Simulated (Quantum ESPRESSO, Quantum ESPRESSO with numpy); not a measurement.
## KBr: |S| of electrons against n = N_ionised, fitted and tested on a withheld row

System: KBr, 1 K and 1 Br in the cell, space group Fm-3m. Cell as run: a = 4.483, b = 4.483, c = 4.483 Å, angles 60.0, 60.0, 60.0°, 2 atoms. From the study “What limits the mobility in KBr”.

Method: DFT LDA, scalar-relativistic, plane waves, GBRV ultrasoft pseudopotentials (Quantum ESPRESSO 7.5). Settings shared by all rows: cutoff 40 Ry, fixed occupations. The relaxation-time mobilities include in-scattering, computed again from the inputs after a first pass without it. The continuum model cannot tell whether a carrier traps itself on a few atoms, as holes do in many halides and oxides. Two models stand side by side: the polaron model dresses the carrier and counts polar modes alone, while the relaxation-time model keeps the bare mass and adds acoustic and impurity scattering, so their mobilities need not agree. Hellwarth's formula also reads low where kT is well under the phonon energy, by about 3kT/2ħω. These are closed-form models on parabolic, isotropic bands, good for trends.

Parabolic valleys; elastic rates added, polar scattering with in-scattering (Rode's ladder).

The table, with one value held back:

```csv
n = N_ionised (cm⁻³),|S| of electrons (μV/K)
1.000e15,951
1.000e16,?
1.000e17,564
1.000e18,377
1.000e19,191
1.000e20,60
```

Fit the rows given and predict the |S| of electrons at n = N_ionised = 1.000e16 cm⁻³.

**Law.** For a non-degenerate semiconductor the Seebeck coefficient moves by (k/e) ln 10 = 198 μV/K for each decade of carriers, a straight line in log10 n. Only rows with |S| over 200 μV/K (a picked bound, near the onset of degeneracy) and past any maximum of |S| are used. In symbols, S = c0 + c1 log10 n, with |S| of electrons in μV/K.

**Fit.** Least squares on 3 rows: the means are 16.6667 for log10 n and 630.667 for the value; the sums about the means are Sxx = 4.66667 and Sxy = -894.333. So c1 = Sxy/Sxx = -191.64 and c0 = 630.667 − c1 × 16.6667 = 3824.71.

```csv
n = N_ionised (cm⁻³),log10 n,computed,fit,computed − fit
1.000e15,15,951,950.1,0.9
1.000e17,17,564,566.8,-2.8
1.000e18,18,377,375.2,1.8
```

The slope is -192 μV/K a decade, 97 % of the non-degenerate 198.

**Prediction.** At n = N_ionised = 1.000e16 cm⁻³, log10 n = 16, so the law predicts 758.5 μV/K. The computed value is 755 μV/K, 3.5 below the prediction (0.5 % of it). The row lies between fitted rows, so this is an interpolation.

Wall times in the study that this comes from, which may hold more runs than are used here (LDA, KBr, 2 atoms, cutoff 40 Ry), on shared hosts:

| program | run | k-mesh | dense mesh | hardware | runs | wall time |
| --- | --- | --- | --- | --- | --- | --- |
| Quantum ESPRESSO's pw.x | SCF | 6×6×6 | – | 4 MPI ranks of Arm Neoverse V1 | 2 | 4 to 5 s each |
| Quantum ESPRESSO's pw.x | cell relaxation | 6×6×6 | – | 4 MPI ranks of Arm Neoverse V1 | 1 | 32 s |
| Quantum ESPRESSO's pw.x | states at fixed density | 18×18×18 | 18×18×18 | 4 MPI ranks of Arm Neoverse V1 | 1 | 48 s |
| Quantum ESPRESSO's pw.x | bands at fixed density | – | – | 4 MPI ranks of Arm Neoverse V1 | 8 | 1.6 to 20 s each |
| Quantum ESPRESSO's pw.x | SCF | 4×4×4 | – | 4 MPI ranks of Arm Neoverse V1 | 6 | 3.4 to 4.8 s each |
| Quantum ESPRESSO's ph.x | phonons by linear response | 6×6×6 | – | 4 MPI ranks of Arm Neoverse V1 | 1 | 57 s |
| Quantum ESPRESSO's dynmat.x | zone-centre modes, IR and Raman | 6×6×6 | – | 1 thread of Arm Neoverse V1 | 2 | 0.45 s each |

Each time is that of one step. Some steps read the files of earlier runs, which need not all be listed here.

[Launcher and loader lines and one remark on files are left out of these logs.]

[Logs are printed without paths, hosts, clocks, repeated set-up lines and the standing remarks that a program may print on its own settings, such as how far it seeks lower states.]

[Hosts, paths, dates, database ids (printed as entryN), source tags and the programs' standing remarks are cut or masked in the printed files.]
